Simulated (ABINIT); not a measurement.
An input for ABINIT 10.8.3 (BP (P6_3mc)):

```
acell 3*1.0 Angstrom
rprim 
  3.188315636131 0.000000000018 0.000000000000
  -1.594157818081 2.761162336164 0.000000000000
  0.000000000000 0.000000000000 5.290073530000
ntypat 2
znucl 5 15
natom 4
typat 1 1 2 2
xred 
  0.666666666667 0.333333333333 0.500407340000
  0.333333333333 0.666666666667 0.000407340000
  0.666666666667 0.333333333333 0.874592660000
  0.333333333333 0.666666666667 0.374592660000
pp_dirpath "pseudos"
pseudos "B.upf, P.upf"
ecut 34
ngkpt 6 6 4
nshiftk 1
shiftk 0 0 0
kptopt 1
chksymbreak 0
istwfk *1
occopt 1
irdwfk 1
optdriver 3
nband 113
ecuteps 4.6
inclvkb 2
awtr 1
symchi 1
indata_prefix "in"
outdata_prefix "out"
tmpdata_prefix "tmp"
```

```sh
OMP_NUM_THREADS=1 mpirun -n 8 abinit run.abi > log
```

Estimate wall time and host memory on 8 MPI ranks of Arm Neoverse V1, shared host.

It took 47 s; on shared hardware allow 23 s to 94 s. Peak host memory was 1.6 GiB.

[Paths, hosts, dates, memory and timing lines, banners, echoed tables and standing remarks are left out of the program output.]

[Logs are printed without paths, hosts, clocks, repeated set-up lines and the standing remarks that a program may print on its own settings, such as how far it seeks lower states.]

[Runs of the session that timed out or met a known fault of the program may be left out.]

[Hosts, paths, dates, database ids (printed as entryN), source tags and the programs' standing remarks are cut or masked in the printed files.]

[G0W0 gaps are taken among the corrected bands and points alone; a level outside them can change the order at an edge.]

[Where the unnamed code stands beside ABINIT at settings called matched, ABINIT's density can come from a denser mesh and the files from another edition; pairs whose starting gaps differed by over 0.03 eV were left out, so agreement reads better than it is.]
